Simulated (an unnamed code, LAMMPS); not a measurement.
**What do other settings change for Mg2+ TFSI- in diglyme and a fluorinated ether (TTE) at 300 K (126 atoms)?**

Density of this cell: 1.50 g/cm³. The cell holds 126 atoms: 30 C, 15 O, 30 H, 44 F, 2 N, 4 S and 1 Mg. Its edges and angles: a = 12.222 Å, b = 12.222 Å, c = 12.222 Å, α = 90.0°, β = 90.0°, γ = 90.0°. 1 diglyme, 4 a fluorinated ether (TTE), 1 Mg2+, 2 TFSI- placed at random, at 1.5 g/cm³; overlaps pushed apart, then 10 ps at 550 K with divalent ions of Li, Roberts, Chakravorty and Merz (J. Chem. Theory Comput. 9, 2733 (2013)); MMFF94 bonds, angles, torsions, charges and radii (Halgren, J. Comput. Chem. 17, 490 (1996)) in harmonic and 12-6 forms; charges of ions scaled by 0.8. Snapshot after 30 ps at 300 K and fixed volume.

Geometry: as built.

Reference run: Kohn-Sham DFT, PBE+D3(BJ), PAW (set soft_2), plane waves (unnamed code), cutoff 420 eV, Γ point, fixed occupations.

| Quantity | Value |
| --- | --- |
| r.m.s. force component | 0.9322 eV/Å |
| pressure | 0.8042 GPa |
| gap (highest filled to lowest empty level) | 3.681 eV |
| SCF cycles | 11 |
| time | 21 s on 8 threads of Arm Neoverse V1, shared host |

**Question.** The same geometry is run again with each of these changes. How far do the results move, and how long does each run take?
- dispersion D3(BJ)+ATM
- cutoff 500 eV
- support functions medium
- spin polarised
- functional revPBE+D3(BJ)
- cutoff 250 eV

Each row is set against the plane-wave reference (Kohn-Sham DFT, PBE+D3(BJ), PAW (set soft_2), plane waves; r.m.s. force component 0.932 eV/Å). Energies are set beside the reference only for runs with its functional, potentials and electron count. The program adds a Pulay correction for the finite basis to its stress, so pressure follows the cutoff otherwise than in a code without one. Times are for 8 threads of Arm Neoverse V1, shared host. The reference's time includes ELF and grids, which some other runs skip.

```
                     run  Δ force, r.m.s. (meV/Å)  share of r.m.s. force (%)  Δ energy (meV/atom)  Δ pressure (GPa)  Δ gap (eV)  cycles     time  host memory (GiB)
               reference                        -                          -                    -                 -           -      11     21 s                2.6
   dispersion D3(BJ)+ATM                    0.367                     0.0393                    -            0.0334           0      11     20 s                2.6
           cutoff 500 eV                     3.41                      0.366                -3.70           -0.0035      0.0017      11     24 s                3.1
support functions medium                     5.25                      0.564                -6.21           -0.0209      6.0e-4      16  2.4 min                4.4
        spin polarised §                    0.012                     0.0013                    0                 0           0      12     23 s                3.0
functional revPBE+D3(BJ)                     92.0                       9.87                    -             0.942      0.0855      11     20 s                2.6
           cutoff 250 eV                      367                       39.4                 1433              2.25     -0.0897      11     12 s                1.4
```

§ No starting moments were typed, so this run doesn't test for magnetism.

Among the changes of functional, dispersion, potentials or spin set against this reference that can be judged, functional revPBE+D3(BJ) moves the forces most, by 92 meV/Å r.m.s. (9.9 %). Left aside, for changing more than the model or being in doubt: spin polarised (0.012 meV/Å). Among numerical settings the force difference runs from 3.4 meV/Å (cutoff 500 eV) to 367 meV/Å (cutoff 250 eV). At 126 atoms the run with support functions medium takes roughly 6.6 times the time of plane waves (whose run also made extra analyses, so the like-for-like ratio is larger), in 16 SCF cycles against 11. In energy the support functions at preset levels lie below plane waves at 420 eV. Their grid holds more waves than that cutoff, so part of the difference is likely the reference's own basis error. 

[Logs are printed without paths, hosts, clocks, repeated set-up lines and the standing remarks that a program may print on its own settings, such as how far it seeks lower states.]

[Hosts, paths, dates, database ids (printed as entryN), source tags and the programs' standing remarks are cut or masked in the printed files.]

[The MMFF94 radii named for the starting cell were scaled by 0.96; in molecules described by MMFF94, hydrogen bound to N, O or S took a small fixed 12-6 site in their place.]
